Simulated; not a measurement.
**LaTiO3 (Pm-3m): a soft mode frozen in**

Aim: this structure of LaTiO3 (Pm-3m) is to be tested for unstable modes, and one is followed downhill.

Method: DFT PBEsol, scalar-relativistic, plane waves, PAW; PAW set soft_1.

## 1. The structure

Symmetry: Pm-3m, No. 221, cubic system. Conventional cell: a = 3.906 Å, b = 3.906 Å, c = 3.906 Å, α = 90.00°, β = 90.00°, γ = 90.00°. Nearest to La lie 12 O at 2.76 Å. Nearest to Ti lie 6 O at 1.95 Å. O has 2 Ti at 1.95 Å and 4 La at 2.76 Å nearest. Farther neighbours and most contacts between anions are not listed.

## 2. The dispersion

The cell comes from relaxations at this level that are not shown. Stability and thermal properties need the whole zone. Linear response on a 4×4×4 q mesh gives force constants as far as a supercell of that size would.

input.yaml

```yaml
crystal:
  lattice:
    - [3.9058191883, 0.0, 0.0]
    - [0.0, 3.9058191883, 0.0]
    - [0.0, 0.0, 3.9058191883]
  atoms:
    - { symbol: La, position: [0.0, 0.0, 0.0] }
    - { symbol: Ti, position: [0.5, 0.5, 0.5] }
    - { symbol: O, position: [0.5, 0.5, 0.0] }
    - { symbol: O, position: [0.0, 0.5, 0.5] }
    - { symbol: O, position: [0.5, 0.0, 0.5] }
kpoints:
  mp_grid: { grid: [12, 12, 12] }
hamiltonian:
  xc: pbesol
  pseudopotentials: { kind: paw, paw: { folder: soft_1 }, xc_functional: pbe }
scf:
  occupations: { method: methfessel_paxton, width: 0.2 }
output:
  eigenvalues: true
phonons:
  method: dfpt
  qmesh: [4, 4, 4]
  temperatures: { t_max: 1000, t_step: 50 }
  qpath:
    path:
      - [[0.0, 0.0, 0.0], [0.0, 0.5, 0.0], [0.5, 0.5, 0.0], [0.0, 0.0, 0.0], [0.5, 0.5, 0.5], [0.0, 0.5, 0.0]]
      - [[0.5, 0.5, 0.5], [0.5, 0.5, 0.0]]
    npoints: 10
```

Run with:

```sh
$ dft run input.yaml --threads 4 --pin off --max-ram 10240MiB --backend cpu --events-out ev --progress --plain --runs-dir out
```

Numbers of over 12 decimals in the logs are rounded to 6 here.

What it wrote:

```text
Engine: dft, x86_64-unknown-linux-gnu
Pseudopotentials: kind: paw
Pseudopotential: La, paw, valence charge 11, recommended cutoff 420 eV (normal), soft_1/La.paw
Pseudopotential: Ti, paw, valence charge 12, recommended cutoff 420 eV (normal), soft_1/Ti.paw
Pseudopotential: O, paw, valence charge 6, recommended cutoff 420 eV (normal), soft_1/O.paw
Functional definition: PBEsol
  exchange = pbesol_x
  correlation = pbesol_c
Crystal: 5 atoms, lattice volume = 59.585 Å³
Basis set: ecut = 420 eV, 1189 PW (Γ), exchange–correlation on 54×54×54 points (8 copies of the dense FFT grid, shifted against one another)
Bands: 26, of which v1, the nominal top of the filled ones, is band 21 counted from 1 (20 counted from 0)
Symmetry: 48 space group operations
k-points: 84 of 1728
Non-local potential: La, projectors of the file, l = 0: 3, l = 1: 2, l = 2: 2, l = 3: 3
Non-local potential: Ti, projectors of the file, l = 0: 3, l = 1: 2, l = 2: 3, l = 3: 1
Non-local potential: O, projectors of the file, l = 0: 2, l = 1: 2, l = 2: 1
PAW form: soft (Blöchl's): semilocal exchange-correlation on the pseudo side does not see the compensation charge
PAW frozen core: La, regenerated for the run's functional, and the local potential with it (the file was generated under x = pbe(κ = 0.804, μ = 0.219515), c = pbe(β = 0.066725))
PAW frozen core: Ti, regenerated for the run's functional, and the local potential with it (the file was generated under x = pbe(κ = 0.804, μ = 0.219515), c = pbe(β = 0.066725))
PAW frozen core: O, regenerated for the run's functional, and the local potential with it (the file was generated under x = pbe(κ = 0.804, μ = 0.219515), c = pbe(β = 0.066725))
PAW one-centre angular grid: La, 590 points (default); XC on 64 Gauss nodes
PAW one-centre angular grid: Ti, 590 points (default); XC on 64 Gauss nodes
PAW one-centre angular grid: O, 110 points (default); XC on 64 Gauss nodes
Initial density: superposition of atomic densities (chi_scale 0.1, normalization cell, long waves kept (reshape's long-wave potential 0.00 eV rms))
Initial wavefunctions: pseudopotential atomic-orbital guess
Functional: x = pbesol(κ = 0.804, μ = 0.123457), c = pbesol(β = 0.046)
SCF iter   1: F=—  HF=-10326.870619 eV  |F-HF|=—  |Δ(HF+E_count)|=         —  Δρ=6.39e-2  dr2=2.04e0  ethr=3.10e-3  ⟨swp⟩=5.9  Hψ=28493  notcnv=0  defer=6
automatic band count: the SCF goes on with 31 bands, as 26 were too few: the levels above may hold too much charge
automatic band count: the SCF goes on with 41 bands, as 31 were too few: they end inside the smearing window of the response
preconditioner: auto → Kerker (q_TF=auto, 2.563 Å⁻¹)  [metal: Δε(μ)=0.023 eV  Ē_g=13.973 eV  σ=0.200 eV  W_gap=0.09  n_scr=18 (ndim 8)  ℏωp=26.8 eV  f_vac=0.000  D(μ)=5.02/eV (n_scr^D=56)]
SCF iter   2: F=—  HF=-10326.780753 eV  |F-HF|=—  |Δ(HF+E_count)|=   8.99e-2  S|Δr|=    0.00e0  Δρ=3.35e-2  dr2=7.07e-1  ethr=3.10e-3  ⟨swp⟩=2.0  Hψ=4807  notcnv=0  defer=373
SCF iter   3: F=—  HF=-10326.743332 eV  |F-HF|=—  |Δ(HF+E_count)|=   3.74e-2  S|Δr|=    0.00e0  Δρ=1.50e-2  dr2=1.89e-1  ethr=1.72e-3  ⟨swp⟩=2.0  Hψ=4337  notcnv=0  defer=373
SCF iter   4: F=—  HF=-10326.710176 eV  |F-HF|=—  |Δ(HF+E_count)|=   3.32e-2  S|Δr|=    0.00e0  Δρ=7.56e-3  dr2=5.14e-2  ethr=4.60e-4  ⟨swp⟩=2.0  Hψ=4011  notcnv=0  defer=379
SCF iter   5: F=—  HF=-10326.700395 eV  |F-HF|=—  |Δ(HF+E_count)|=   9.78e-3  S|Δr|=    0.00e0  Δρ=1.77e-3  dr2=2.98e-3  ethr=1.25e-4  ⟨swp⟩=2.0  Hψ=3724  notcnv=0  defer=379
SCF iter   6: F=—  HF=-10326.699826 eV  |F-HF|=—  |Δ(HF+E_count)|=   5.70e-4  S|Δr|=    0.00e0  Δρ=2.88e-4  dr2=1.12e-4  ethr=7.27e-6  ⟨swp⟩=2.0  Hψ=3285  notcnv=0  defer=379
SCF iter   7: F=—  HF=-10326.699805 eV  |F-HF|=—  |Δ(HF+E_count)|=   2.09e-5  S|Δr|=    0.00e0  Δρ=5.73e-5  dr2=3.47e-6  ethr=2.72e-7  ⟨swp⟩=2.1  Hψ=3986  notcnv=0  defer=379
SCF iter   8: F=—  HF=-10326.699807 eV  |F-HF|=—  |Δ(HF+E_count)|=   1.88e-6  S|Δr|=    0.00e0  Δρ=1.12e-5  dr2=6.80e-8  ethr=8.46e-9  ⟨swp⟩=1.7  Hψ=3756  notcnv=0  defer=420
SCF iter   9: F=—  HF=-10326.699807 eV  |F-HF|=—  |Δ(HF+E_count)|=   1.56e-8  S|Δr|=    0.00e0  Δρ=2.09e-6  dr2=1.93e-9  ethr=1.66e-10  ⟨swp⟩=2.3  Hψ=4495  notcnv=0  defer=420
SCF iter  10: F=—  HF=-10326.699807 eV  |F-HF|=—  |Δ(HF+E_count)|=  8.00e-10  S|Δr|=    0.00e0  Δρ=3.89e-7  dr2=5.88e-11  ethr=4.70e-12  ⟨swp⟩=2.3  Hψ=4121  notcnv=0  defer=420
SCF iter  11: F=-10326.699807 eV  HF=-10326.699807 eV  |F-HF|=3.64e-12  |Δ(HF+E_count)|=  2.55e-11  S|Δr|=    0.00e0  Δρ=7.89e-8  dr2=2.85e-12  ethr=1.00e-12  ⟨swp⟩=11.9  Hψ=15334  notcnv=0
SCF 1 converged in 11 iterations: F = -10326.699807 eV  dr2 = 2.85e-12
  greatest PAW one-centre occupation: 0.998 electrons in one spin orbital (limit 2), on the Ti atom at site 1 (counted from 0), in its partial waves of l = 0
phonons: the bands overlap, so this run is a metal and interpolates without the dipole-dipole term. If the crystal is really an insulator or semiconductor, its LO-TO splitting is missing
NSCF: frozen V_eff on 84 k-points
WARN: eigensolver did not converge in 14 slots of this pass, the one above among them; of largest residual over every band (k=11): 1 band(s) unlocked (lowest unlocked band 40, counted from 0; max residual 5.17e-4 eV among the unlocked bands, 5.17e-4 eV over every band); of lowest unlocked band (k=1): band 40
NSCF: frozen V_eff on 343 k-points
DFPT response loops at q = (0, 0, 0) (fractional): preconditioner auto → Kerker (q_TF=auto, 2.563 Å⁻¹) (partly filled bands, converged f_vac=0.000); β = 1.00, the filter's whole step (`scf.mixing.beta` (0.50) is not read by the response loops under this deck's `scf.mixing.preconditioner`; to damp them name `kerker` or `kerker_dos`, under which they read `scf.mixing.beta`, and type it under 1.00, their step now; both keys bind the ground state too); Broyden in place of MSR1
NSCF: frozen V_eff on 1176 k-points
DFPT response loops at q = (0, 0, 0.25) (fractional): mixed as the last ones told, above
NSCF: frozen V_eff on 686 k-points
DFPT response loops at q = (0, 0, -0.5) (fractional): mixed as the last ones told, above
NSCF: frozen V_eff on 2016 k-points
DFPT response loops at q = (0, 0.25, 0.25) (fractional): mixed as the last ones told, above
NSCF: frozen V_eff on 1176 k-points
DFPT response loops at q = (0, 0.25, -0.5) (fractional): mixed as the last ones told, above
NSCF: frozen V_eff on 686 k-points
DFPT response loops at q = (0, -0.5, -0.5) (fractional): mixed as the last ones told, above
NSCF: frozen V_eff on 3456 k-points
DFPT response loops at q = (0.25, 0.25, 0.25) (fractional): mixed as the last ones told, above
phonons.qmesh, q = [0.2500, 0.2500, 0.2500]: its response loops start from zero, take more passes and end by a threshold: the memory limit or budget leaves too little room for the subspace of the ground state's own states beside the solves, or none could be made (phonons.method)
NSCF: frozen V_eff on 2016 k-points
DFPT response loops at q = (0.25, 0.25, -0.5) (fractional): mixed as the last ones told, above
NSCF: frozen V_eff on 1176 k-points
DFPT response loops at q = (0.25, -0.5, -0.5) (fractional): mixed as the last ones told, above
NSCF: frozen V_eff on 686 k-points
DFPT response loops at q = (-0.5, -0.5, -0.5) (fractional): mixed as the last ones told, above
SCF converged after 11 iterations
Stability not checked: this state was not tested for a lower state beside it, because cold or Methfessel-Paxton smearing, or corrected tetrahedra, fill the levels in a way that the test cannot read (fill_not_monotonic; see scf.lower_state_search)
Free energy (F): -10326.699807 eV
Harris-Foulkes:  -10326.699807 eV  (|F-HF|=3.64e-12)
Internal energy: -10326.704931 eV  (E = F + TS)
E sigma→0 (E₀):  -10326.701088 eV
Entropy (-TS):   0.005125 eV (1.025 meV/atom)
Fermi energy:    15.390273 eV
--- Per-component energies (eV) ---
  E_band       = -90.813979
  E_kinetic    = 973.882730
  E_local      = -2062.576250  (includes V_loc(G=0)·N_el)
  E_nonlocal   = 310.146043
  E_hartree    = 815.941341
  E_xc         = -472.002578
  E_vxc        = -565.764610  (∫ρ·V_xc dr)
  E_paw        = -6817.848906  (= ΣΔE_a)
  E_vpaw       = -378.386878  (= ΣTr[D̂ρ^β])
  E_aug_tail   = 0.002254  (compensation charges beyond the density's cutoff)
  E_ewald      = -3074.663848
  E_core_change = 0.414284  (= ΣΔE_core)
  E_smearing   = 0.005125  (= −TS)
  E_closure    = 0.000000  (closes the sum)
  Σ components = -10326.699807   (vs F -10326.699807, Δ=0.00e0)
--- Band table (eV; the first three rows and the last of 84) ---
  k-point 0: bands = [... 17 lower, 11.6298, 11.6298, 11.6298, 14.5287, 14.5287, 14.5287, 15.1200, 15.1200, ... 16 higher]
  k-point 1: bands = [... 17 lower, 11.4135, 11.5854, 11.5854, 14.5432, 14.6885, 14.6885, 15.2235, 15.2589, ... 16 higher]
  k-point 2: bands = [... 17 lower, 10.8896, 11.4796, 11.4796, 14.5831, 15.0953, 15.0953, 15.4956, 15.6104, ... 16 higher]
  k-point 83: bands = [... 17 lower, 11.5628, 11.5628, 11.5628, 16.2712, 16.2712, 16.2712, 16.5916, 16.7930, ... 16 higher]
--- Phonons (Γ-DFPT): 4 representative perturbations + reference (Σ response iterations 13) ---
  ASR residual: 8.667e-5 → 0.000e0 eV/Å²; symmetrization residual: 9.301e-7 eV/Å²
  ASR residual per site (eV/Å²): 1.80e-5 8.67e-5 2.30e-5 2.30e-5 2.30e-5
  Γ frequencies (cm⁻¹): 0.00 0.00 0.00 74.64 74.64 74.64 255.94 255.94 255.94 369.61 369.61 369.61 638.04 638.04 638.04
--- Phonons (arbitrary-q DFPT): 10 irreducible q on the 4×4×4 mesh ---
  q = [0.0000, 0.0000, 0.0000] (star 1, of the zone-centre solve; hermiticity 9.05e-8, symmetrization 1.68e-13): -0.00 0.00 0.00 74.64 74.64 74.64 255.94 255.94 255.94 369.61 369.61 369.61 638.04 638.04 638.04
  q = [0.0000, 0.0000, 0.2500] (star 6, 9 solved perturbations in 4536 linear systems a pass and spin channel, the states on 588 of 1728 k-point pairs; hermiticity 8.78e-8, symmetrization 1.71e-13): 41.31 41.31 97.92 97.92 99.76 202.08 251.06 251.06 270.74 350.41 350.41 403.89 632.74 632.74 652.64
  q = [0.0000, 0.0000, -0.5000] (star 3, 9 solved perturbations in 2646 linear systems a pass and spin channel, the states on 343 of 1728 k-point pairs; hermiticity 4.03e-8, symmetrization 2.72e-13): 46.49 46.49 143.15 144.15 144.15 254.05 254.05 273.01 283.76 341.99 341.99 452.37 627.04 627.04 662.94
  q = [0.0000, 0.2500, 0.2500] (star 12, 9 solved perturbations in 7686 linear systems a pass and spin channel, the states on 1008 of 1728 k-point pairs; hermiticity 1.04e-7, symmetrization 2.62e-14): 43.47 71.97 96.97 130.52 133.27 222.62 231.55 255.89 322.69 324.28 386.05 406.21 627.81 639.26 667.49
  q = [0.0000, 0.2500, -0.5000] (star 12, 15 solved perturbations on 588 of 1728 k-point pairs; hermiticity 9.96e-8, symmetrization 2.62e-14): 43.91 64.46 90.40 114.90 178.98 217.34 266.40 268.40 308.17 361.17 379.67 443.02 622.08 636.90 692.29
  q = [0.0000, -0.5000, -0.5000] (star 3, 9 solved perturbations in 2646 linear systems a pass and spin channel, the states on 343 of 1728 k-point pairs; hermiticity 1.46e-7, symmetrization 1.43e-13): -133.13 46.16 90.76 90.76 230.20 259.13 259.13 278.43 278.43 414.02 420.33 420.33 617.13 639.53 716.05
  q = [0.2500, 0.2500, 0.2500] (star 8, 4 solved perturbations in 4536 linear systems a pass and spin channel, the states on 1728 of 1728 k-point pairs; hermiticity 1.25e-7, symmetrization 4.35e-13): 69.52 69.52 86.51 137.08 137.08 142.58 278.97 312.54 312.54 370.25 370.25 404.37 640.39 640.39 682.68
  q = [0.2500, 0.2500, -0.5000] (star 12, 9 solved perturbations in 7686 linear systems a pass and spin channel, the states on 1008 of 1728 k-point pairs; hermiticity 7.97e-8, symmetrization 2.77e-13): 55.19 67.65 71.67 100.69 112.24 144.84 284.06 339.75 345.45 364.97 373.54 435.43 639.24 647.74 712.67
  q = [0.2500, -0.5000, -0.5000] (star 6, 9 solved perturbations in 4536 linear systems a pass and spin channel, the states on 588 of 1728 k-point pairs; hermiticity 1.08e-7, symmetrization 2.22e-14): -140.88 71.50 82.26 82.26 101.36 101.36 316.48 349.09 349.09 404.95 414.45 414.45 650.40 651.29 739.97
  q = [-0.5000, -0.5000, -0.5000] (star 1, 4 solved perturbations in 931 linear systems a pass and spin channel, the states on 343 of 1728 k-point pairs; hermiticity 7.12e-9, symmetrization 3.55e-13): -145.64 -145.64 -145.64 89.15 89.15 89.15 390.60 390.60 390.60 397.04 397.04 397.04 661.87 661.87 765.70
  sum rule: each row above includes the acoustic sum rule's correction from the zone centre's row sums; it moved no ω² by more than (0.70 cm⁻¹)²
  mesh force constants: q→R imaginary residual 1.32e-18; ASR residual 8.667e-5 → 0.000e0 eV/Å²; symmetrization residual 2.842e-14 eV/Å²
  interpolated dispersion: 62 rows × 15 modes
  density of states and harmonic sums: on the 16×16×16 q-mesh, interpolated from the force constants of a 4×4×4 supercell (no non-analytic term)
  largest difference from the sums on the solved wave vectors: F 4.43e-2 eV, S 6.25e-5 and C_V 1.90e-5 eV/K
  zero-point energy: 0.286344 eV/cell   skipped modes (ω ≤ 0): 92, of them read as no rigid motion or as one in doubt: 89 (4.453e-1 modes/cell left out, lowest -145.64 cm⁻¹)   left out of the sums: 2.97e-2 of the cell's modes: C_V's classical limit lies that fraction below 3 k_B per atom; for a crystal, a wire or a layer, F and S can be off by more, and a phonons.interpolated_qmesh denser along its periods is the remedy for the sampling
```

Elapsed: 24 min, on 4 threads of Intel Xeon 6975P-C (Granite Rapids), shared host; peak memory 6.8 GiB; 1.5 h of CPU time.

This run has no spin polarisation, although Ti can carry a moment.

Numbers from this step:

| Item | Value |
| --- | --- |
| volume per atom | 11.92 Å³ |
| gap on the k-mesh | 0 eV |
| sum-rule residual before enforcement | 8.67e-5 eV/Å² |
| lowest frequency on the path | -145.6 cm⁻¹ |
| point group | m-3m |
| highest frequency on the path or at a solved wavevector | 765.7 cm⁻¹ |
| highest optical mode at the zone centre (no LO-TO term) | 638.0 cm⁻¹ |
| lowest optical zone-centre mode | 74.64 cm⁻¹ |
| lowest mode on the q mesh (acoustic modes at Γ apart) | -145.6 cm⁻¹ |

Frequencies (cm⁻¹) solved at each irreducible wavevector; negative means imaginary. Frequencies by wavevector, by row:

| q in reciprocal lattice units | star | mode 1 | mode 2 | mode 3 | mode 4 | mode 13 | mode 14 | mode 15 |
| --- | --- | --- | --- | --- | --- | --- | --- | --- |
| 0 0 0 | 1 | 0 | 0 | 0 | 74.6 | 638 | 638 | 638 |
| 0 0 0.25 | 6 | 41.3 | 41.3 | 97.9 | 97.9 | 632.7 | 632.7 | 652.6 |
| 0 0 -0.5 | 3 | 46.5 | 46.5 | 143.2 | 144.2 | 627 | 627 | 662.9 |
| 0 0.25 0.25 | 12 | 43.5 | 72 | 97 | 130.5 | 627.8 | 639.3 | 667.5 |
| 0 0.25 -0.5 | 12 | 43.9 | 64.5 | 90.4 | 114.9 | 622.1 | 636.9 | 692.3 |
| 0 -0.5 -0.5 | 3 | -133.1 | 46.2 | 90.8 | 90.8 | 617.1 | 639.5 | 716 |
| 0.25 0.25 0.25 | 8 | 69.5 | 69.5 | 86.5 | 137.1 | 640.4 | 640.4 | 682.7 |
| 0.25 0.25 -0.5 | 12 | 55.2 | 67.7 | 71.7 | 100.7 | 639.2 | 647.7 | 712.7 |
| 0.25 -0.5 -0.5 | 6 | -140.9 | 71.5 | 82.3 | 82.3 | 650.4 | 651.3 | 740 |
| -0.5 -0.5 -0.5 | 1 | -145.6 | -145.6 | -145.6 | 89.2 | 661.9 | 661.9 | 765.7 |

Interpolated from a 4×4×4 q mesh. Phonon branches along the path, in cm⁻¹:

| point | branch 1 | branch 2 | branch 3 | branch 4 | branch 12 | branch 13 | branch 14 | branch 15 |
| --- | --- | --- | --- | --- | --- | --- | --- | --- |
| Γ | 0 | 0 | 0 | 75 | 370 | 638 | 638 | 638 |
| halfway | 41 | 41 | 98 | 98 | 404 | 633 | 633 | 653 |
| X | 46 | 46 | 143 | 144 | 452 | 627 | 627 | 663 |
| halfway | 44 | 64 | 90 | 115 | 443 | 622 | 637 | 692 |
| M | -133 | 46 | 91 | 91 | 420 | 617 | 640 | 716 |
| halfway | 44 | 72 | 97 | 130 | 406 | 628 | 639 | 668 |
| Γ | 0 | 0 | 0 | 75 | 370 | 638 | 638 | 638 |
| halfway | 70 | 70 | 86 | 137 | 404 | 640 | 640 | 683 |
| R | -146 | -146 | -146 | 89 | 397 | 662 | 662 | 766 |
| halfway | 55 | 68 | 72 | 101 | 435 | 639 | 648 | 713 |
| X | 46 | 46 | 143 | 144 | 452 | 627 | 627 | 663 |
| jump to R | -146 | -146 | -146 | 89 | 397 | 662 | 662 | 766 |
| halfway | -141 | 72 | 82 | 82 | 414 | 650 | 651 | 740 |
| M | -133 | 46 | 91 | 91 | 420 | 617 | 640 | 716 |

Symmetry leaves 10 wavevectors to solve. The lowest mode among them, the acoustic zeros apart, lies at q = (-0.5, -0.5, -0.5) and is imaginary, 145.6i cm⁻¹, so the energy falls along it.

## 3. The mode frozen in, largest atomic shift 0 Å

The mode followed lies at q = (-0.5, -0.5, -0.5) with frequency 145.6i cm⁻¹ and is 3-fold degenerate, the softest among the wavevectors solved. At small amplitude the distorted cell has space group no. 167 by a symmetry search on the positions. The undistorted cell that holds it gives the zero of energy on the same k mesh.

System of this step: LaTiO3. Symmetry: Pm-3m, No. 221, cubic system. The conventional cell has a = 3.906 Å, b = 3.906 Å, c = 3.906 Å, α = 90.00°, β = 90.00°, γ = 90.00°. La has 12 O at 2.76 Å nearest. Nearest to Ti lie 6 O at 1.95 Å. Nearest to O lie 2 Ti at 1.95 Å and 4 La at 2.76 Å. Farther neighbours and most contacts between anions are not listed.

input.yaml

```yaml
crystal:
  lattice:
    - [3.9058191883, 3.9058191883, 0.0]
    - [3.9058191883, 0.0, 3.9058191883]
    - [3.9058191883, 0.0, -3.9058191883]
  atoms:
    - { symbol: La, position: [0.0, 0.0, 0.0] }
    - { symbol: La, position: [0.0, 0.5, 0.5] }
    - { symbol: Ti, position: [0.5, 0.25, 0.75] }
    - { symbol: Ti, position: [0.5, 0.75, 0.25] }
    - { symbol: O, position: [0.5, 0.0, 1.0] }
    - { symbol: O, position: [0.5, 0.5, 0.5] }
    - { symbol: O, position: [0.5, 0.5, 0.0] }
    - { symbol: O, position: [0.5, 0.0, 0.5] }
    - { symbol: O, position: [0.0, 0.0, 0.5] }
    - { symbol: O, position: [0.0, 0.5, 0.0] }
kpoints:
  mp_grid: { grid: [10, 10, 10] }
hamiltonian:
  xc: pbesol
  pseudopotentials: { kind: paw, paw: { folder: soft_1 }, xc_functional: pbe }
scf:
  occupations: { method: methfessel_paxton, width: 0.2 }
output:
  forces: true
  stress: true
  eigenvalues: true
```

What it wrote:

```text
[...]
Crystal: 10 atoms, lattice volume = 119.170 Å³
Basis set: ecut = 420 eV, 2277 PW (Γ), exchange–correlation on 80×80×80 points (8 copies of the dense FFT grid, shifted against one another)
Bands: 51, of which v1, the nominal top of the filled ones, is band 41 counted from 1 (40 counted from 0)
Symmetry: 96 space group operations
[...]
k-points: 47 of 1000
[...]
k-point 0: bands = [... 37 lower, 11.6289, 11.6289, 11.6289, 14.5265, 14.5265, 14.5265, 15.1209, 15.1209, ... 16 higher]
  k-point 1: bands = [... 37 lower, 11.5261, 11.5494, 11.5494, 14.6239, 14.6472, 14.6472, 15.2599, 15.2599, ... 16 higher]
  k-point 2: bands = [... 37 lower, 11.3480, 11.3480, 11.4230, 14.8871, 14.8880, 14.8880, 15.6568, 15.6568, ... 16 higher]
  k-point 46: bands = [... 37 lower, 10.7536, 10.7920, 11.1929, 15.3878, 15.9076, 16.1767, 16.1772, 16.1920, ... 16 higher]
[key lines of the parts left out:]
SCF converged after 9 iterations
Free energy (F): -20653.395055 eV
Fermi energy:    15.390001 eV
P = ⅓ Tr σ = 0.0248 GPa (0.248 kbar)
```

Run time: 3.3 s. Hardware: 4 threads; peak memory 0.72 GiB.

This step gave:

| Quantity | Value |
| --- | --- |
| pressure | 0.02475 GPa |
| energy from the undistorted cell | 0 meV/atom |

The run ends at a pressure of 0.02 GPa.

(Part 1 of 3 ends here.)

[Logs are printed without paths, hosts, clocks, repeated set-up lines and the standing remarks that a program may print on its own settings, such as how far it seeks lower states.]

[Hosts, paths, dates, database ids (printed as entryN), source tags and the programs' standing remarks are cut or masked in the printed files.]
